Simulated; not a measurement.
**LiF (Fm-3m): V_Li-H2, q = 0**

One charge state (0) of a complex in LiF (Fm-3m), run in a cell of 54 host atoms with 1 Li taken out and 2 H put in.

Program: an electronic-structure code. Level of theory: plane-wave PAW DFT, PBEsol; relaxation and single points of a defect supercell. Results are calculated unless marked as measured.

## (1) Starting point

The cell holds 55 atoms: 26 Li, 27 F and 2 H. Cell: a = 8.499 Å, b = 8.499 Å, c = 8.499 Å, α = 60.0°, β = 60.0°, γ = 60.0°. It derives from LiF (space group Fm-3m). Nearest the centre at fractional (0.667, 0.667, 0.333): H54 at 1.02 Å, H55 at 1.02 Å, F28 at 2.00 Å, F32 at 2.00 Å, F44 at 2.00 Å, F34 at 2.00 Å, F46 at 2.00 Å, F50 at 2.00 Å.

The host's dielectric constants go in as inputs: 2.09 for the electrons alone, 9.46 with the ions, from a response run on this crystal (DFPT, PBEsol) at that run's own cell.

The cell's shortest repeat is 8.5 Å.

The total moment is held at 1 μB.

## (2) Relaxation, PBEsol

Each atom starts 0.05 Å or so off its site in a random direction: a symmetric start keeps its symmetry, and would miss off-centre moves and Jahn–Teller distortions. Forces are taken at one point at (¼, ¼, ¼). The electron count is odd, so at least one spin is unpaired; this run locks the moment at 1 μB.

Input file q0_M1.relax/input.yaml:

```yaml
crystal:
  lattice:
    - [0.0, 6.00988155, 6.00988155]
    - [6.00988155, 0.0, 6.00988155]
    - [6.00988155, 6.00988155, 0.0]
  atoms:
    - { symbol: Li, position: [0.0, 0.0, 0.0] }
    - { symbol: F, position: [0.16666667, 0.16666667, 0.16666667] }
    - { symbol: Li, position: [0.0, 0.0, 0.33333333] }
    - { symbol: F, position: [0.16666667, 0.16666667, 0.5] }
    - { symbol: Li, position: [0.0, 0.0, 0.66666667] }
    - { symbol: F, position: [0.16666667, 0.16666667, 0.83333333] }
    - { symbol: Li, position: [0.0, 0.33333333, 0.0] }
    - { symbol: F, position: [0.16666667, 0.5, 0.16666667] }
    - { symbol: Li, position: [0.0, 0.33333333, 0.33333333] }
    - { symbol: F, position: [0.16666667, 0.5, 0.5] }
    - { symbol: Li, position: [0.0, 0.33333333, 0.66666667] }
    - { symbol: F, position: [0.16666667, 0.5, 0.83333333] }
    - { symbol: Li, position: [0.0, 0.66666667, 0.0] }
    - { symbol: F, position: [0.16666667, 0.83333333, 0.16666667] }
    - { symbol: Li, position: [0.0, 0.66666667, 0.33333333] }
    - { symbol: F, position: [0.16666667, 0.83333333, 0.5] }
    - { symbol: Li, position: [0.0, 0.66666667, 0.66666667] }
    - { symbol: F, position: [0.16666667, 0.83333333, 0.83333333] }
    - { symbol: Li, position: [0.33333333, 0.0, 0.0] }
    - { symbol: F, position: [0.5, 0.16666667, 0.16666667] }
    - { symbol: Li, position: [0.33333333, 0.0, 0.33333333] }
    - { symbol: F, position: [0.5, 0.16666667, 0.5] }
    - { symbol: Li, position: [0.33333333, 0.0, 0.66666667] }
    - { symbol: F, position: [0.5, 0.16666667, 0.83333333] }
    - { symbol: Li, position: [0.33333333, 0.33333333, 0.0] }
    - { symbol: F, position: [0.5, 0.5, 0.16666667] }
    - { symbol: Li, position: [0.33333333, 0.33333333, 0.33333333] }
    - { symbol: F, position: [0.5, 0.5, 0.5] }
    - { symbol: Li, position: [0.33333333, 0.33333333, 0.66666667] }
    - { symbol: F, position: [0.5, 0.5, 0.83333333] }
    - { symbol: Li, position: [0.33333333, 0.66666667, 0.0] }
    - { symbol: F, position: [0.5, 0.83333333, 0.16666667] }
    - { symbol: Li, position: [0.33333333, 0.66666667, 0.33333333] }
    - { symbol: F, position: [0.5, 0.83333333, 0.5] }
    - { symbol: Li, position: [0.33333333, 0.66666667, 0.66666667] }
    - { symbol: F, position: [0.5, 0.83333333, 0.83333333] }
    - { symbol: Li, position: [0.66666667, 0.0, 0.0] }
    - { symbol: F, position: [0.83333333, 0.16666667, 0.16666667] }
    - { symbol: Li, position: [0.66666667, 0.0, 0.33333333] }
    - { symbol: F, position: [0.83333333, 0.16666667, 0.5] }
    - { symbol: Li, position: [0.66666667, 0.0, 0.66666667] }
    - { symbol: F, position: [0.83333333, 0.16666667, 0.83333333] }
    - { symbol: Li, position: [0.66666667, 0.33333333, 0.0] }
    - { symbol: F, position: [0.83333333, 0.5, 0.16666667] }
    - { symbol: Li, position: [0.66666667, 0.33333333, 0.33333333] }
    - { symbol: F, position: [0.83333333, 0.5, 0.5] }
    - { symbol: Li, position: [0.66666667, 0.33333333, 0.66666667] }
    - { symbol: F, position: [0.83333333, 0.5, 0.83333333] }
    - { symbol: Li, position: [0.66666667, 0.66666667, 0.0] }
    - { symbol: F, position: [0.83333333, 0.83333333, 0.16666667] }
    - { symbol: F, position: [0.83333333, 0.83333333, 0.5] }
    - { symbol: Li, position: [0.66666667, 0.66666667, 0.66666667] }
    - { symbol: F, position: [0.83333333, 0.83333333, 0.83333333] }
    - { symbol: H, position: [0.581631, 0.581631, 0.418369] }
    - { symbol: H, position: [0.581631, 0.751703, 0.248297] }
  host:
    repeats: [3, 3, 3]
    atoms:
      - { symbol: Li, position: [0.0, 0.0, 0.0] }
      - { symbol: F, position: [0.5, 0.5, 0.5] }
basis:
  ecutwfc: 420
  xc_grid: 2
hamiltonian:
  xc: pbesol
  pseudopotentials: { kind: paw, paw: { folder: soft_1 }, xc_functional: pbe }
kpoints:
  mp_grid: { grid: [1, 1, 1], shift: [0.25, 0.25, 0.25] }
magnetization:
  spin_polarized: true
  initial_magnetization: 1
  spin_locking: { lock_magnetization: hard }
scf:
  occupations: { method: fixed }
  max_iter: 100
output:
  forces: true
  charged_corrections:
    epsilon: 2.09
    static_epsilon: 9.46
    defect_position: [0.666667, 0.666667, 0.333333]
relax:
  f_tol: 0.02
  max_steps: 80
  random_displacement: { amplitude: 0.05, seed: 6517 }
checkpoint:
  write: "../q0_M1.relax.run"
  compress: false
  write_wavefunctions: true
  write_every: 100000
```

The run is started by

```sh
dft run input.yaml --threads 4 --pin off --max-ram 7536MiB --backend cpu --events-out ev --progress --plain --runs-dir out
```

Numbers of over 12 decimals in the logs are rounded to 6 here.

Output:

```text
[... repeated set-up lines and file paths are left out, and long positions are rounded to six places ...]
Engine: dft, aarch64-unknown-linux-gnu
Pseudopotentials: kind: paw
Pseudopotential: Li, paw, valence charge 3, recommended cutoff 420 eV (normal), soft_1/Li.paw
Pseudopotential: F, paw, valence charge 7, recommended cutoff 420 eV (normal), soft_1/F.paw
Pseudopotential: H, paw, valence charge 1, recommended cutoff 420 eV (normal), soft_1/H.paw
Functional definition: PBEsol
  exchange = pbesol_x
  correlation = pbesol_c
Crystal: 55 atoms, lattice volume = 434.138 Å³
Basis set: ecut = 420 eV, 8441 PW (Γ), exchange–correlation on 120×120×120 points (8 copies of the dense FFT grid, shifted against one another)
Bands: 190, of which v1, the nominal top of the filled ones, is band 135 counted from 1 (134 counted from 0)
Symmetry: 1 space group operations
k-points: 1
Non-local potential: Li, projectors of the file, l = 0: 3, l = 1: 2, l = 2: 1
Non-local potential: F, projectors of the file, l = 0: 2, l = 1: 2, l = 2: 1
Non-local potential: H, projectors of the file, l = 0: 2, l = 1: 1
PAW form: soft (Blöchl's): semilocal exchange-correlation on the pseudo side does not see the compensation charge
PAW frozen core: F, regenerated for the run's functional, and the local potential with it (the file was generated under x = pbe(κ = 0.804, μ = 0.219515), c = pbe(β = 0.066725))
PAW one-centre angular grid: Li, 110 points (default); XC on 64 Gauss nodes
PAW one-centre angular grid: F, 110 points (default); XC on 64 Gauss nodes
PAW one-centre angular grid: H, 110 points (default); XC on 64 Gauss nodes
Initial density: superposition of atomic densities (chi_scale 0.1, normalization cell, long waves kept (reshape's long-wave potential 0.19 eV rms))
Starting moments: Σ|m| = 1 μB on 55 of 55 sites
Initial wavefunctions: pseudopotential atomic-orbital guess
Functional: x = pbesol(κ = 0.804, μ = 0.123457), c = pbesol(β = 0.046)
SCF iter   1: F=—  HF=-26995.755037 eV  |F-HF|=—  |Δ(HF+E_count)|=         —  Δρ=3.41e-2 (↑3.01e-2 ↓3.41e-2)  dr2=1.48e1  dr2_m=4.30e-2  M=1.000 μB ∫|m|=1.001 μB  β_m=0.30  ethr=3.10e-3  ⟨swp⟩=4.0  Hψ=1185  notcnv=0  defer=94
preconditioner: auto → Resta (q_TF=auto, 2.519 Å⁻¹)  ε∞=3.2  [insulator: Δε(μ)=1.015 eV  Ē_g=15.275 eV  n_scr=112 (ndim 8)  ℏωp=22.8 eV  f_vac=0.000  ε∞_Penn≈3.2]
spin=Collinear: Resta preconditioning applied to the charge; magnetization (m = ρ↑ − ρ↓) channel mixes plain (no charge-response kernel on spin).
SCF iter   2: F=—  HF=-26995.434891 eV  |F-HF|=—  |Δ(HF+E_count)|=   3.20e-1  Δρ=2.37e-2 (↑2.06e-2 ↓2.37e-2)  dr2=5.74e0  dr2_m=1.02e-1  M=1.000 μB ∫|m|=1.010 μB  β_m=0.54  ethr=3.10e-3  ⟨swp⟩=2.0  Hψ=408  notcnv=0  defer=101
SCF iter   3: F=—  HF=-26996.630682 eV  |F-HF|=—  |Δ(HF+E_count)|=    1.20e0  Δρ=7.67e-3 (↑6.92e-3 ↓7.67e-3)  dr2=7.46e-1  dr2_m=1.19e-2  M=1.000 μB ∫|m|=1.026 μB  β_m=0.61  ethr=2.13e-3  ⟨swp⟩=2.0  Hψ=436  notcnv=0  defer=103
SCF iter   4: F=—  HF=-26996.657605 eV  |F-HF|=—  |Δ(HF+E_count)|=   2.69e-2  Δρ=1.78e-3 (↑1.78e-3 ↓1.73e-3)  dr2=3.09e-2  dr2_m=1.17e-3  M=1.000 μB ∫|m|=1.030 μB  β_m=0.64  ethr=2.77e-4  ⟨swp⟩=3.0  Hψ=566  notcnv=0  defer=107
SCF iter   5: F=—  HF=-26996.669215 eV  |F-HF|=—  |Δ(HF+E_count)|=   1.16e-2  Δρ=8.64e-4 (↑8.64e-4 ↓7.24e-4)  dr2=7.57e-3  dr2_m=2.92e-4  M=1.000 μB ∫|m|=1.027 μB  β_m=0.79  ethr=1.15e-5  ⟨swp⟩=2.0  Hψ=563  notcnv=0  defer=107
SCF iter   6: F=—  HF=-26996.674122 eV  |F-HF|=—  |Δ(HF+E_count)|=   4.91e-3  Δρ=2.99e-4 (↑2.99e-4 ↓2.67e-4)  dr2=8.47e-4  dr2_m=9.86e-6  M=1.000 μB ∫|m|=1.024 μB  β_m=0.72  ethr=2.81e-6  ⟨swp⟩=2.5  Hψ=527  notcnv=0  defer=107
SCF iter   7: F=—  HF=-26996.673974 eV  |F-HF|=—  |Δ(HF+E_count)|=   1.48e-4  Δρ=7.86e-5 (↑6.92e-5 ↓7.86e-5)  dr2=8.49e-5  dr2_m=2.84e-6  M=1.000 μB ∫|m|=1.024 μB  β_m=0.84  ethr=3.15e-7  ⟨swp⟩=2.0  Hψ=458  notcnv=0  defer=107
SCF iter   8: F=—  HF=-26996.673988 eV  |F-HF|=—  |Δ(HF+E_count)|=   1.46e-5  Δρ=5.62e-5 (↑5.62e-5 ↓5.39e-5)  dr2=3.01e-5  dr2_m=8.99e-8  M=1.000 μB ∫|m|=1.024 μB  β_m=0.73  ethr=3.15e-8  ⟨swp⟩=3.0  Hψ=543  notcnv=0  defer=107
SCF iter   9: F=-26996.673981 eV  HF=-26996.673981 eV  |F-HF|=6.52e-8  |Δ(HF+E_count)|=   7.05e-6  Δρ=1.01e-5 (↑1.01e-5 ↓1.01e-5)  dr2=1.26e-6  dr2_m=2.91e-8  M=1.000 μB ∫|m|=1.024 μB  ethr=3.72e-9  ⟨swp⟩=3.0  Hψ=1273  notcnv=0
SCF 1 converged in 9 iterations: F = -26996.673981 eV  dr2 = 1.26e-6
  greatest PAW one-centre occupation: 1.000 electrons in one spin orbital (limit 2), on the Li atom at site 42 (counted from 0), in its partial waves of l = 0
relax step   1: F+E_penalty+E_count = -26996.67398143 eV  Δ(F+E_penalty+E_count) = +0.000e0 eV  max|allowed force component| = 5.314e0 eV/Å  Δτ_max = 0.0000 Å  (9 SCF iters, dr2 threshold 1.00e-5 eV, accepted)
[... the SCF cycles and remarks between the steps are left out from here to the last step ...]
relax step   2: F+E_penalty+E_count = -26998.12452157 eV  Δ(F+E_penalty+E_count) = -1.451e0 eV  max|allowed force component| = 3.004e0 eV/Å  Δτ_max = 0.1273 Å  (5 SCF iters, dr2 threshold 1.00e-4 eV, accepted)
relax step   3: F+E_penalty+E_count = -26999.00874883 eV  Δ(F+E_penalty+E_count) = -8.842e-1 eV  max|allowed force component| = 5.951e-1 eV/Å  Δτ_max = 0.2000 Å  (6 SCF iters, dr2 threshold 1.00e-4 eV, accepted)
relax step   4: F+E_penalty+E_count = -26999.07001495 eV  Δ(F+E_penalty+E_count) = -6.127e-2 eV  max|allowed force component| = 5.642e-1 eV/Å  Δτ_max = 0.1395 Å  (6 SCF iters, dr2 threshold 2.21e-5 eV, accepted)
relax step   5: F+E_penalty+E_count = -26999.09894551 eV  Δ(F+E_penalty+E_count) = -2.893e-2 eV  max|allowed force component| = 1.713e-1 eV/Å  Δτ_max = 0.0972 Å  (5 SCF iters, dr2 threshold 1.99e-5 eV, accepted)
relax step   6: F+E_penalty+E_count = -26999.10368084 eV  Δ(F+E_penalty+E_count) = -4.735e-3 eV  max|allowed force component| = 2.852e-1 eV/Å  Δτ_max = 0.2000 Å  (7 SCF iters, dr2 threshold 2.70e-6 eV, accepted)
relax step   7: F+E_penalty+E_count = -26999.14478771 eV  Δ(F+E_penalty+E_count) = -4.111e-2 eV  max|allowed force component| = 2.346e-1 eV/Å  Δτ_max = 0.2000 Å  (7 SCF iters, dr2 threshold 7.50e-6 eV, accepted)
relax step   8: F+E_penalty+E_count = -26999.17228345 eV  Δ(F+E_penalty+E_count) = -2.750e-2 eV  max|allowed force component| = 4.079e-1 eV/Å  Δτ_max = 0.1945 Å  (6 SCF iters, dr2 threshold 3.73e-5 eV, accepted)
relax step   9: F+E_penalty+E_count = -26999.20304003 eV  Δ(F+E_penalty+E_count) = -3.076e-2 eV  max|allowed force component| = 3.267e-1 eV/Å  Δτ_max = 0.1977 Å  (5 SCF iters, dr2 threshold 1.00e-4 eV, accepted)
relax step  10: F+E_penalty+E_count = -26999.23644370 eV  Δ(F+E_penalty+E_count) = -3.340e-2 eV  max|allowed force component| = 5.618e-2 eV/Å  Δτ_max = 0.0721 Å  (5 SCF iters, dr2 threshold 6.85e-5 eV, accepted)
relax step  11: F+E_penalty+E_count = -26999.23746055 eV  Δ(F+E_penalty+E_count) = -1.017e-3 eV  max|allowed force component| = 4.894e-2 eV/Å  Δτ_max = 0.0114 Å  (7 SCF iters, accepted)
relax step  12: F+E_penalty+E_count = -26999.23823760 eV  Δ(F+E_penalty+E_count) = -7.770e-4 eV  max|allowed force component| = 2.342e-2 eV/Å  Δτ_max = 0.0208 Å  (7 SCF iters, accepted)
SCF iter   1: F=—  HF=-26999.239503 eV  |F-HF|=—  |Δ(HF+E_count)|=         —  Δρ=1.40e-3 (↑9.88e-4 ↓1.40e-3)  dr2=1.33e-2  dr2_m=1.96e-3  M=1.000 μB ∫|m|=1.052 μB  β_m=0.30  ethr=3.92e-5  ⟨swp⟩=5.0  Hψ=769  notcnv=0  defer=107
SCF iter   2: F=—  HF=-26999.238775 eV  |F-HF|=—  |Δ(HF+E_count)|=   7.28e-4  Δρ=9.11e-4 (↑6.43e-4 ↓9.11e-4)  dr2=5.36e-3  dr2_m=9.05e-4  M=1.000 μB ∫|m|=1.052 μB  β_m=0.52  ethr=4.95e-6  ⟨swp⟩=2.0  Hψ=588  notcnv=0  defer=107
SCF iter   3: F=—  HF=-26999.238679 eV  |F-HF|=—  |Δ(HF+E_count)|=   9.59e-5  Δρ=2.53e-4 (↑1.79e-4 ↓2.53e-4)  dr2=8.25e-4  dr2_m=6.81e-5  M=1.000 μB ∫|m|=1.052 μB  β_m=0.56  ethr=1.99e-6  ⟨swp⟩=3.0  Hψ=503  notcnv=0  defer=107
SCF iter   4: F=—  HF=-26999.238517 eV  |F-HF|=—  |Δ(HF+E_count)|=   1.63e-4  Δρ=7.50e-5 (↑6.50e-5 ↓7.50e-5)  dr2=3.63e-5  dr2_m=3.40e-6  M=1.000 μB ∫|m|=1.052 μB  β_m=0.78  ethr=3.07e-7  ⟨swp⟩=2.5  Hψ=554  notcnv=0  defer=104
SCF iter   5: F=—  HF=-26999.239092 eV  |F-HF|=—  |Δ(HF+E_count)|=   5.76e-4  Δρ=2.71e-5 (↑2.36e-5 ↓2.71e-5)  dr2=5.94e-6  dr2_m=1.65e-7  M=1.000 μB ∫|m|=1.052 μB  β_m=0.66  ethr=1.35e-8  ⟨swp⟩=2.5  Hψ=525  notcnv=0  defer=99
SCF iter   6: F=—  HF=-26999.239091 eV  |F-HF|=—  |Δ(HF+E_count)|=   1.08e-6  Δρ=6.65e-6 (↑5.97e-6 ↓6.65e-6)  dr2=2.32e-7  dr2_m=4.72e-8  M=1.000 μB ∫|m|=1.052 μB  β_m=0.78  ethr=2.21e-9  ⟨swp⟩=2.0  Hψ=499  notcnv=0  defer=99
iter 7 did not close the SCF: its close was put off for a magnetic moment that had not settled (scf_convergence_deferred on its scf_iter line)
SCF iter   7: F=-26999.239091 eV  HF=-26999.239091 eV  |F-HF|=6.53e-9  |Δ(HF+E_count)|=   1.51e-7  Δρ=1.88e-6 (↑1.45e-6 ↓1.88e-6)  dr2=2.48e-8  dr2_m=2.63e-9  M=1.000 μB ∫|m|=1.052 μB  β_m=0.81  ethr=3.72e-11  ⟨swp⟩=3.5  Hψ=875  notcnv=0
SCF iter   8: F=-26999.239091 eV  HF=-26999.239091 eV  |F-HF|=8.88e-9  |Δ(HF+E_count)|=   7.55e-9  Δρ=1.14e-6 (↑1.09e-6 ↓1.14e-6)  dr2=1.17e-8  dr2_m=1.57e-10  M=1.000 μB ∫|m|=1.052 μB  ethr=9.24e-12  ⟨swp⟩=1.5  Hψ=889  notcnv=0
SCF 13 converged in 8 iterations: F = -26999.239091 eV  dr2 = 1.17e-8
relax step  13: F+E_penalty+E_count = -26999.23909126 eV  Δ(F+E_penalty+E_count) = -8.537e-4 eV  max|allowed force component| = 7.341e-3 eV/Å  Δτ_max = 0.0280 Å  (8 SCF iters, accepted)
NSCF: frozen V_eff on 1 k-points
the band table was solved once a step of the walk had ended and its energy, with any forces and stress, was formed, with the checks that follow a solve (1810 applications of the Hamiltonian). They found nothing against the state; [...]
SCF converged after 8 iterations
Stability checked in part: among states of this total moment the steps that led to this state did not find it unstable. No probe was made; neither looks for a lower state of another moment (fixed_total_moment; see scf.lower_state_search)
Magnetization: 1.0000 μB (135.0000 up, 134.0000 down)
Absolute magnetization: 1.0529 μB (∫|ρ↑−ρ↓|, with the PAW one-centre terms)
Spin contamination: 0.0012 ħ² per cell (⟨S²⟩ above its minimum at these occupations)
Per-site moments (μB) at R_I (Å): [(0.00076341, 0.777550), (0.000112581, 0.812539), (3.851522706084826e-6, 0.825721), [... 52 left out ...]
Free energy (F): -26999.239091 eV
Harris-Foulkes:  -26999.239091 eV  (|F-HF|=8.88e-9)
Internal energy: -26999.239091 eV  (E = F + TS)
E sigma→0 (E₀):  -26999.239091 eV
Fermi energy:    3.450090 (↑ 3.450090, ↓ 1.010938) eV
--- Per-component energies (eV) ---
  E_band       = -3085.572178
  E_kinetic    = 5831.160289
  E_local      = -17476.263663  (includes V_loc(G=0)·N_el)
  E_nonlocal   = 1861.389323
  E_hartree    = 6049.591713
  E_xc         = -2324.797333
  E_vxc        = -3003.460075  (∫ρ·V_xc dr)
  E_paw        = -5942.637146  (= ΣΔE_a)
  E_vpaw       = -2397.604453  (= ΣTr[D̂ρ^β])
  E_aug_tail   = 0.024879  (compensation charges beyond the density's cutoff)
  E_ewald      = -14998.853105
  E_core_change = 1.145952  (= ΣΔE_core)
  E_smearing   = -0.000000  (= −TS)
  E_closure    = 0.000000  (closes the sum)
  Σ components = -26999.239091   (vs F -26999.239091, Δ=0.00e0)
--- Forces (eV/Å), atoms counted from 1 ---
  atom   1  Li    -0.00029794    -0.00072087    -0.00015705
  atom   2  F     -0.00018034     0.00027352    -0.00009862
  [... 25 atoms left out ...]
  atom  28  F      0.00018880    -0.00205044     0.00000541
  [... 3 atoms left out ...]
  atom  32  F     -0.00002626    -0.00279342    -0.00078582
  [... 1 atom left out ...]
  atom  34  F      0.00002791     0.00033108    -0.00043513
  atom  35  Li    -0.00167282     0.00017082     0.00194361
  [... 8 atoms left out ...]
  atom  44  F     -0.00042539    -0.00149219    -0.00120221
  [... 1 atom left out ...]
  atom  46  F     -0.00037971    -0.00261415    -0.00016260
  [... 3 atoms left out ...]
  atom  50  F      0.00096103     0.00117893    -0.00000896
  [... 1 atom left out ...]
  atom  52  Li     0.00158256    -0.00002925     0.00015597
  [... 1 atom left out ...]
  atom  54  H     -0.00003661     0.00734030    -0.00012135
  atom  55  H     -0.00042088    -0.00181276     0.00063560
  max |Σ_I F_I| component: 1.22e-5 eV/Å
--- Band table (eV) ---
  k-point 0 ↑: bands = ["-39.3531", "-39.2809", "-39.2628", "-39.2538", [... 182 left out ...] "18.3773", "18.4413", "18.8257", "18.9895"]
  k-point 0 ↓: bands = ["-39.3508", "-39.2782", "-39.2628", "-39.2540", [... 182 left out ...] "18.3883", "18.4553", "18.8436", "18.9905"]
--- Relaxed structure (13 steps of the walk, 13 accepted, 0 SCFs on fresh bases) ---
  F+E_penalty+E_count = -26999.23909126 eV   max|allowed force component| = 7.341e-3 eV/Å
  atoms:
    - { symbol: Li, position: [-0.000935, 0.001289, -0.001574] }
    - { symbol: F, position: [0.170184, 0.159487, 0.167577] }
    [... 25 atoms left out ...]
    - { symbol: F, position: [0.484979, 0.487614, 0.511963] }
    [... 3 atoms left out ...]
    - { symbol: F, position: [0.511855, 0.817961, 0.181933] }
    [... 1 atom left out ...]
    - { symbol: F, position: [0.485251, 0.844540, 0.512240] }
    - { symbol: Li, position: [0.333344, 0.665804, 0.664401] }
    [... 8 atoms left out ...]
    - { symbol: F, position: [0.841910, 0.487650, 0.155033] }
    [... 1 atom left out ...]
    - { symbol: F, position: [0.821969, 0.507664, 0.492051] }
    [... 3 atoms left out ...]
    - { symbol: F, position: [0.842184, 0.844526, 0.155301] }
    [... 1 atom left out ...]
    - { symbol: Li, position: [0.656784, 0.672884, 0.666340] }
    [... 1 atom left out ...]
    - { symbol: H, position: [0.702276, 0.626988, 0.372369] }
    - { symbol: H, position: [0.616429, 0.713485, 0.286578] }
```

The job ended after 85 s (4 threads of Arm Neoverse V1, shared host; peak memory 1.2 GiB).

Step by step:

```tsv
step	energy less that of the first step (eV)	largest force component (eV/Å)
1	0.0000	5.3138
2	-1.4505	3.0037
3	-2.3348	0.5951
4	-2.3960	0.5642
5	-2.4250	0.1713
6	-2.4297	0.2852
7	-2.4708	0.2346
8	-2.4983	0.4079
9	-2.5291	0.3267
10	-2.5625	0.0562
11	-2.5635	0.0489
12	-2.5643	0.0234
13	-2.5651	0.0073
```

The atoms that moved most (Å, from the sites as typed, ahead of the random displacement, the mean shift of all atoms taken out):

```tsv
atom	dx	dy	dz	length
H54	-0.002	0.446	1.001	1.096
H55	0.002	0.437	-0.017	0.437
F28	-0.001	-0.021	-0.161	0.162
F32	0.001	0.161	-0.018	0.161
F44	-0.142	-0.021	-0.019	0.145
F34	0.143	-0.018	-0.018	0.145
F50	0.001	-0.018	0.124	0.125
F46	0.000	-0.119	-0.019	0.120
```

The largest force component ends at 0.0073 eV/Å, within the tolerance of 0.02 eV/Å. The energy fell by 2.57 eV, counted from the randomly displaced start.

Neighbours of the ideal centre at the end:

```tsv
atom	distance (Å)
H54	0.449
H55	0.583
F32	1.840
F46	1.887
F50	2.124
F34	2.144
F44	2.148
F28	2.168
```

Neighbours of the added atoms: H54: H55 1.03, F46 1.44, F28 2.19 Å; H55: H54 1.03, F32 1.26, F34 2.22 Å.

(Part 1 of 2 ends here.)

[Logs are printed without paths, hosts, clocks, repeated set-up lines and the standing remarks that a program may print on its own settings, such as how far it seeks lower states.]

[Hosts, paths, dates, database ids (printed as entryN), source tags and the programs' standing remarks are cut or masked in the printed files.]

[A defect's name tells the site on which it was built; relaxed atoms can leave that site.]

[For some hosts the program warned that the k-mesh of the response run may be too coarse for force constants and the static dielectric constant; such warnings are not shown here.]
